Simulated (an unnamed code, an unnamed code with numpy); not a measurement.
## ZnO (zincite): gap against pressure, fitted and tested on a withheld row

System: ZnO (zincite), 2 Zn and 2 O in the cell, space group P6_3mc. Cell as run: a = 3.249, b = 3.249, c = 5.206 Å, angles 90.0, 90.0, 120.0°, 4 atoms. From the study “ZnO (zincite): band edges against volume”.

Method: DFT PBE, scalar-relativistic, plane waves, PAW (unnamed code). Settings shared by all rows: cutoff 420 eV, 9×9×6 k-mesh, Gaussian occupations. A parabola through the 4 points from -2.8 to 15.5 GPa with the conduction minimum at Γ gives a gap of 0.74 eV and a slope of 11 meV/GPa at zero pressure. Semilocal functionals usually give gaps that are too small, and light masses that are too light along with them.

Computed values, one withheld:

```tsv
pressure (GPa)	gap (eV)
-2.82	0.7093
0.74	?
9.79	0.8379
15.52	0.8819
24.74	0.9415
39.51	1.0164
```

**Question.** Choose a law, fit it, and give the withheld gap (pressure = 0.74 GPa).

**Law.** While the same band edges bound the gap, it moves smoothly with the deformation; a parabola in x, the pressure holds the slope and its change. In symbols, E_g = c0 + c1 x + c2 x², with gap in eV.

**Fit.** Least squares on 5 rows gives c0 = 0.740795, c1 = 0.010441 and c2 = -8.8420e-5.

```tsv
pressure (GPa)	computed	fit	computed − fit
-2.82	0.7093	0.71065	-0.00135
9.79	0.8379	0.83454	0.00336
15.52	0.8819	0.88154	0.00036
24.74	0.9415	0.94499	-0.00349
39.51	1.0164	1.01529	0.00111
```

The slope at x = 0 is 0.0104 eV per GPa.

**Prediction.** At pressure = 0.74 GPa the law predicts 0.74847 eV. The computed value is 0.7523 eV, 0.00383 above the prediction (0.5 % of it). The row lies between fitted rows, so this is an interpolation. The miss is 1.7 times the rms residual of the fit, 0.00231.

Measured cost of this study's runs, whether or not they are used above (unnamed code, PBE, ZnO, 4 atoms, cutoff 420 eV), all on 4 threads of Arm Neoverse V1, shared host:

| run | k-mesh | dense mesh | runs | wall time |
| --- | --- | --- | --- | --- |
| SCF | 6×6×4 | – | 1 | 0.74 s |
| relaxation of atoms | 9×9×6 | – | 1 | 6.2 s |
| cell relaxation | 9×9×6 | – | 6 | 10 to 12 s each |
| SCF, dense-mesh levels and bands, from a saved state | 9×9×6 | 18×18×8 | 6 | 6.3 to 7.1 s each |
| SCF and states at listed k-points, from a saved state | 9×9×6 | – | 6 | 3.8 to 4.6 s each |

[Launcher and loader lines and one remark on files are left out of these logs.]

[Logs are printed without paths, hosts, clocks, repeated set-up lines and the standing remarks that a program may print on its own settings, such as how far it seeks lower states.]

[Hosts, paths, dates, database ids (printed as entryN), source tags and the programs' standing remarks are cut or masked in the printed files.]
